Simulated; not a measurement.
# AlN (P6_3mc): Ga_Al, q = +1

Aim: the structure, spin and electronic states of Ga_Al in AlN (P6_3mc) with charge +1. The model is a cell of 72 host atoms with 1 Al taken out and 1 Ga put in.

Main program and level: unnamed code; plane-wave PAW DFT, r2SCAN and HSE06; relaxation and single points of a defect supercell at fixed charge in a uniform background.

This is a report of a sequence of runs, with most program output left out.

## Step 1: The starting structure

The cell holds 72 atoms: 35 Al, 36 N and 1 Ga. Its edges and angles: a = 9.320 Å, b = 9.320 Å, c = 9.956 Å, α = 90.0°, β = 90.0°, γ = 120.0°. It derives from AlN (space group P6_3mc). Nearest the centre at fractional (0.444, 0.556, 0.500): Ga34 at 0.00 Å, N11 at 1.89 Å, N43 at 1.89 Å, N35 at 1.89 Å, N40 at 1.90 Å, Al9 at 3.07 Å, Al13 at 3.07 Å, Al41 at 3.07 Å. The cell carries charge +1.

Coordinates:

The host's dielectric constants go in as inputs: (4.49, 4.49, 4.72) for the electrons alone, (8.15, 8.15, 9.65) with the ions, computed on the host (DFPT, PBEsol, on the r2SCAN cell), and a cell off the functional's own equilibrium shifts the ionic part.

The cell's shortest repeat is 9.3 Å.

Spin is on, and the cell's moment is fixed at 1 μB.

## Step 2: Relaxation, r2SCAN

Random displacements of about 0.05 Å break the site symmetry at the start, so that the relaxation can reach a distorted minimum if there is one. Forces are taken at one point at (¼, ¼, ¼). The cell holds 1 electron fewer than the neutral one, with a uniform background that keeps it neutral on the whole. The electron count is odd, so at least one spin is unpaired; this run locks the moment at 1 μB.

Contents of qp1_M1.relax/input.yaml:

```yaml
crystal:
  lattice:
    - [3.10652185, 3.0e-08, 0.0]
    - [-1.55326095, 2.69032682, 0.0]
    - [0.0, 0.0, 4.97823886]
  atoms:
    - { symbol: Al, position: [0.666667, 0.333333, 0.499203] }
    - { symbol: Al, position: [0.333333, 0.666667, 0.999203] }
    - { symbol: "N", position: [0.666667, 0.333333, 0.880797] }
    - { symbol: "N", position: [0.333333, 0.666667, 0.380797] }
  supercell: [3, 3, 2]
  defects: [{ substitution: { at: 33, symbol: Ga } }]
total_charge: 1
basis:
  ecutwfc: 500
  xc_grid: 2
hamiltonian:
  xc: r2scan
  pseudopotentials: { kind: paw, paw: { folder: soft_1 } }
kpoints:
  mp_grid: { grid: [1, 1, 1], shift: [0.25, 0.25, 0.25] }
magnetization:
  spin_polarized: true
  initial_magnetization: 1
  spin_locking: { lock_magnetization: hard }
scf:
  occupations: { method: fixed }
  max_iter: 60
output:
  forces: true
  charged_corrections:
    epsilon: [4.49, 4.49, 4.72]
    static_epsilon: [8.15, 8.15, 9.65]
    defect_position: [0.444444, 0.555556, 0.499602]
relax:
  f_tol: 0.02
  max_steps: 60
  random_displacement: { amplitude: 0.05, seed: 367 }
checkpoint:
  write: "../qp1_M1.relax.run"
  compress: false
  write_wavefunctions: true
  write_every: 100000
```

The run is started by

```console
> dft run input.yaml --threads 8 --pin off --max-ram 18841MiB --backend cpu --events-out ev --progress --plain --runs-dir out
```

The job ended after 89 s (8 threads of Arm Neoverse V2, shared host; peak memory 2.8 GiB; 11 min of CPU time).

Relaxation path:

```
step  energy less that of the first step (eV)  largest force component (eV/Å)
   1                                   0.0000                          2.0512
   2                                  -1.5755                          1.0101
   3                                  -2.3244                          0.0912
   4                                  -2.3275                          0.0172
   5                                  -2.3275                          0.0172
```

The atoms that moved most (Å, from the sites as typed, ahead of the random displacement, the mean shift of all atoms taken out):

```
atom      dx      dy      dz  length
 N40   0.003   0.001   0.062   0.062
 N43   0.000   0.045  -0.012   0.047
 N11  -0.037  -0.021  -0.012   0.044
 N35   0.033  -0.017  -0.012   0.039
Al45   0.002   0.013   0.011   0.017
Al13  -0.012  -0.009   0.007   0.016
Al33   0.001  -0.004  -0.015   0.016
 Al9  -0.005  -0.005  -0.014   0.016
```

The largest force component ends at 0.0172 eV/Å, within the tolerance of 0.02 eV/Å. The energy fell by 2.33 eV, counted from the randomly displaced start.

Neighbours of Ga34 at the end:

```
atom  distance (Å)
 N35         1.929
 N11         1.929
 N43         1.934
 N40         1.963
 N36         3.074
 Al9         3.081
Al41         3.081
Al13         3.082
Al33         3.082
Al37         3.085
Al45         3.085
Al10         3.113
Al42         3.115
 Al2         3.117
Al58         3.118
Al26         3.119
```

## Step 3: Geometry, HSE06

A change of functional changes the forces, most of all where a carrier localises, so the structure is relaxed again under HSE06.

Contents of qp1_M1.hrelax/input.yaml:

```yaml
crystal:
  checkpoint: "../qp1_M1.relax.run"
  host: checkpoint
total_charge: 1
basis:
  ecutwfc: 420
  xc_grid: 2
hamiltonian:
  xc: hse06
  pseudopotentials: { kind: paw, paw: { folder: soft_1 } }
kpoints:
  mp_grid: { grid: [1, 1, 1], shift: [0.25, 0.25, 0.25] }
magnetization:
  spin_polarized: true
  initial_magnetization: 1
  spin_locking: { lock_magnetization: hard }
scf:
  occupations: { method: fixed }
  max_iter: 60
output:
  forces: true
  charged_corrections:
    epsilon: [4.49, 4.49, 4.72]
    static_epsilon: [8.15, 8.15, 9.65]
    defect_position: [0.444444, 0.555556, 0.499602]
relax:
  f_tol: 0.03
  max_steps: 40
  escape_saddle: false
checkpoint:
  write: "../qp1_M1.hrelax.run"
  compress: false
  write_wavefunctions: true
  write_every: 100000
```

Wall time 15 min (8 threads); peak memory 3.5 GiB; 1.8 h of CPU time.

The steps of the relaxation:

```
step  energy less that of the first step (eV)  largest force component (eV/Å)
   1                                   0.0000                          0.1328
   2                                  -0.0024                          0.1292
   3                                  -0.0066                          0.0882
   4                                  -0.0076                          0.0306
   5                                  -0.0079                          0.0077
```

The atoms that moved most (Å):

```
atom      dx      dy      dz  length
Ga34  -0.002  -0.001  -0.024   0.024
Al37   0.014  -0.008  -0.003   0.016
 N40   0.001   0.000   0.016   0.016
Al13  -0.013  -0.007  -0.004   0.016
Al45   0.000   0.015  -0.001   0.015
 N43  -0.001  -0.001   0.011   0.011
 N35  -0.001   0.000   0.010   0.010
Al42  -0.006   0.003   0.001   0.007
```

The largest force component ends at 0.0078 eV/Å, within the tolerance of 0.03 eV/Å. The energy fell by 0.01 eV.

Neighbours of Ga34 at the end:

```
atom  distance (Å)
 N11         1.918
 N35         1.919
 N43         1.924
 N40         2.003
 N36         3.045
 Al9         3.065
Al41         3.067
Al33         3.068
Al13         3.106
Al37         3.112
Al45         3.114
Al10         3.118
 Al2         3.119
Al42         3.121
Al26         3.125
Al58         3.125
```

## Step 4: Single point on the relaxed structure

This run also reports how far each state near the gap is spread, and the spin density at the nuclei.

Contents of qp1_M1.hyb/input.yaml:

```yaml
crystal:
  checkpoint: "../qp1_M1.hrelax.run"
  host: checkpoint
total_charge: 1
basis:
  ecutwfc: 420
  xc_grid: 2
hamiltonian:
  xc: hse06
  pseudopotentials: { kind: paw, paw: { folder: soft_1 } }
kpoints:
  mp_grid: { grid: [1, 1, 1], shift: [0.25, 0.25, 0.25] }
magnetization:
  spin_polarized: true
  initial_magnetization: 1
  spin_locking: { lock_magnetization: hard }
scf:
  occupations: { method: fixed }
  max_iter: 60
output:
  forces: true
  charged_corrections:
    epsilon: [4.49, 4.49, 4.72]
    static_epsilon: [8.15, 8.15, 9.65]
    defect_position: [0.444444, 0.555556, 0.499602]
  eigenvalues: true
  eigenstates: { localisation: true }
  populations: true
  efg: {}
  write_density: true
  write_potential: true
  volumetric_format: npy
checkpoint:
  read: "../qp1_M1.hrelax.run"
  write: "../qp1_M1.hyb.run"
  compress: false
  write_wavefunctions: false
  write_every: 100000
```

Wall time 2.3 min (8 threads); peak memory 3.1 GiB; 17 min of CPU time.

From eigenstates.tsv, first k-point; energies on the run's zero. The participation number counts the atoms that a state is spread over, of 72; bands count from 0.

```
spin  band  energy (eV)  occupation  participation  largest share on  share
down   142        5.665        1.00           27.9               N40   0.11
down   143        5.722        1.00           44.2               N35   0.04
down   144        5.730        1.00           44.8               N11   0.04
down   145        5.914        1.00           46.6               N35   0.03
down   146        6.017        1.00           36.9               N23   0.04
down   147        6.074        1.00           36.4               N55   0.05
down   148        6.524        0.00           20.4               N40   0.16
down   149       12.957        0.00           66.6              Ga34   0.03
down   150       13.008        0.00           69.3              Al41   0.02
down   151       13.160        0.00           65.0              Ga34   0.03
down   152       13.289        0.00           68.0              Al22   0.02
  up   143        5.694        1.00           44.8               N55   0.04
  up   144        5.699        1.00           44.4               N59   0.04
  up   145        5.882        1.00           41.0               N11   0.04
  up   146        5.888        1.00           45.2               N43   0.03
  up   147        5.922        1.00           36.7               N56   0.04
  up   148        6.043        1.00           44.0               N55   0.03
  up   149       12.954        0.00           65.1              Ga34   0.04
  up   150       13.010        0.00           69.3              Al41   0.02
  up   151       13.143        0.00           64.3              Ga34   0.03
  up   152       13.281        0.00           66.8              Al22   0.03
  up   153       13.321        0.00           66.1              Al57   0.03
```

Under HSE06 at one point at (¼, ¼, ¼), the highest filled state is spin down, spread over 36 of 72 atoms, and the lowest empty one, 0.45 eV above it, is spin down, spread over 20 of 72 atoms.

Löwdin populations of the atoms near the centre, and their excess over far atoms of the same element, which can also hold differences between inequivalent host sites (the log counts sites from 0):

```
atom  distance from the centre (Å)  electrons  excess
Ga34                          0.03     12.151       -
 N35                          1.92      5.956  -0.078
 N43                          1.93      5.955  -0.079
 N11                          1.93      5.963  -0.071
 N40                          1.97      5.910  -0.124
 N36                          3.07      6.028  -0.006
Al41                          3.09      1.874  -0.002
Al37                          3.09      1.875  -0.002
```

The largest moments in the atoms' spheres: N40 0.16, N43 0.06, N35 0.06, N15 0.05, N39 0.05, N11 0.04 μB.

Isotropic hyperfine couplings from the contact spin densities (Fermi contact term with core polarisation, no dipolar part), the largest:

```
atom  isotope  distance from the centre (Å)  contact spin density (e/Å³)  A (MHz)
Ga34     69Ga                          0.03                       -0.975   -155.4
Al13     27Al                          3.09                       -0.115    -19.9
Al37     27Al                          3.09                       -0.106    -18.3
Al45     27Al                          3.09                      -0.0936    -16.2
Al41     27Al                          3.09                      -0.0780    -13.5
Al33     27Al                          3.09                      -0.0759    -13.1
 Al9     27Al                          3.09                      -0.0588    -10.2
Al14     27Al                          5.87                      -0.0516     -8.9
Al62     27Al                          5.87                      -0.0515     -8.9
Al46     27Al                          5.87                      -0.0476     -8.2
```

Spin density in the ac plane at fractional y = 0.556, through the centre, with atoms of Al and N and Ga within 0.45 Å of it.

Ten even steps from '_' (0.00 e/Å³) to '@' (0.24 e/Å³), each cell a mean:
```
____________________________________________________
____________________________________________________
____________________________________________________
____________________________________________________
______________________....__________________________
____________________::**==..________________________
____..______________::@@**..____________..__________
____________________..@@##..____________..__________
____________________::##++..____________..__________
______________________....__________________________
____________________________________________________
______________________..____________________________
______________________..____________________________
____________________________________________________
____________________________________________________
____________________________________________________
____________________________________________________
____________________________________________________
____....______________..______________....__________
______..______________....______________....________
______..______________....______________....________
____________________________________________________
____________________________________________________
____________________________________________________
```
Columns run along a (9.3 Å), rows up along c (10.0 Å). Atoms in or near the plane, at fractional coordinates: Al at (0.11, 0.50), N at (0.11, 0.19), Al at (0.11, 0.00), N at (0.11, 0.69), Ga at (0.44, 0.50), N at (0.44, 0.19), Al at (0.44, 0.00), N at (0.44, 0.70), Al at (0.78, 0.50), N at (0.78, 0.19), Al at (0.78, 0.00), N at (0.78, 0.69).

Electrostatic potential energy in the ac plane at fractional y = 0.556, through the centre, with atoms of Al and N and Ga within 0.45 Å of it. With pseudopotentials it is smooth inside the atoms' cores, unlike the true potential.

Ten even steps from '0' (-35 eV) to '9' (15 eV), each cell a mean:
```
76886688866886788767976788
86556888876556888876557888
98878899988788999988788999
89999888899999888899999888
88999877888888877889998877
88667876787557866787678766
85103777773004877762027777
84002888883005888861016888
97436898987457899985358999
87667899987677899887678899
76665789877987789866766888
66997688879998788768985788
76886688879998788867976788
86556888877877888876557888
98878899988778899988788999
89999988889999888899999888
88999877889998877889998877
88667876787668866787678766
85103776773015877762027777
84002888882004888861016888
97436898986347898985358999
87667899987667899887678899
76665789875666789866766888
66997688867996688768985788
```
Columns run along a (9.3 Å; values clipped at the 3rd and 97th percentile), rows up along c (10.0 Å). Atoms in or near the plane, at fractional coordinates: Al at (0.11, 0.50), N at (0.11, 0.19), Al at (0.11, 0.00), N at (0.11, 0.69), Ga at (0.44, 0.50), N at (0.44, 0.19), Al at (0.44, 0.00), N at (0.44, 0.70), Al at (0.78, 0.50), N at (0.78, 0.19), Al at (0.78, 0.00), N at (0.78, 0.69).

Valence density in the ac plane at fractional y = 0.556, through the centre, with atoms of Al and N and Ga within 0.45 Å of it. It is the smooth field of the valence electrons, not physical close to the nuclei.

Ten steps, logarithmic in the rise over the least value, from '_' (0 e/Å³) to '@' (30 e/Å³), each cell a mean:
```
..________..........________..........______........
..________..........________..........______........
____________......____________......__________......
____________________________________________________
____....____________........__________......________
..::----::..______..::----::..____....::--::....____
::--==++==::..__..::==++++--::____..--==++==--..____
::--++++==::..__..::==++++--..____..--==++==--..____
..::====--..______..::----::..____..::--==--::..____
__..::::..__________..::::..________..::::::..______
__________________..--++==::________________________
..__________......::**@@@@==........__________......
..________........::++@@%%==..........______........
..________..........::----............______........
____________......____________......__________......
____________________________________________________
____....______________....____________......________
..::----::..______..::----::..____....::--::....____
::--==++==::..__..::==++++--::____..--==++==--..____
::--++++==::..__..::==++++--::____..--==++==--..____
..::====--..______..--====::..____..::--==--::..____
__..::::..__________..::::..________..::::::..______
____________________________________________________
..__________......__________........__________......
```
Columns run along a (9.3 Å), rows up along c (10.0 Å). Atoms in or near the plane, at fractional coordinates: Al at (0.11, 0.50), N at (0.11, 0.19), Al at (0.11, 0.00), N at (0.11, 0.69), Ga at (0.44, 0.50), N at (0.44, 0.19), Al at (0.44, 0.00), N at (0.44, 0.70), Al at (0.78, 0.50), N at (0.78, 0.19), Al at (0.78, 0.00), N at (0.78, 0.69).

## Step 5: Summary of results

```json
{
 "charge": "+1",
 "total moment": "1.00 μB, locked in the input",
 "energy gained in the first finished relaxation of this state as set up": "2.33 eV, from the randomly displaced start",
 "largest displacement from the ideal sites (HSE06)": "0.08 Å, counted against the far atoms",
 "neighbours of Ga34 (HSE06)": "N 1.92, N 1.92, N 1.92, N 2.00, N 3.05, Al 3.07, Al 3.07, Al 3.07, Al 3.11, Al 3.11, Al 3.11, Al 3.12, Al 3.12, Al 3.12 Å",
 "move of Ga34 off its site": "0.03 Å",
 "highest filled state at the first k-point": "spin down, spread over 36 of 72 atoms",
 "lowest empty state at the first k-point": "0.45 eV above it, spin down, spread over 20 of 72 atoms",
 "largest moment in an atom's sphere": "0.16 μB on N40, 2.0 Å from the centre",
 "largest contact hyperfine coupling": "-155 MHz (69Ga, Ga34)"
}
```

**Reading.** At charge +1 the cell relaxes by 2.33 eV from its start (a figure that depends in part on that start) in its first finished relaxation; after the last one (HSE06) atoms stand up to 0.08 Å from the ideal sites; at the first k-point the highest filled state is spread over 36 of 72 atoms and the lowest empty one lies 0.45 eV above it. The energy fell by 2.328 eV from the randomly displaced start; against the sites as typed, N40 ends farthest off, by 0.06 Å, once the mean shift is taken out. Under HSE06, first to last step the energy falls by 0.008 eV; the largest move, 0.024 Å, is that of Ga34. What this leaves open: one k-point off the zone centre stands for the whole zone.

[Logs are printed without paths, hosts, clocks, repeated set-up lines and the standing remarks that a program may print on its own settings, such as how far it seeks lower states.]

[Hosts, paths, dates, database ids (printed as entryN), source tags and the programs' standing remarks are cut or masked in the printed files.]

[A defect's name tells the site on which it was built; relaxed atoms can leave that site.]

[For some hosts the program warned that the k-mesh of the response run may be too coarse for force constants and the static dielectric constant; such warnings are not shown here.]
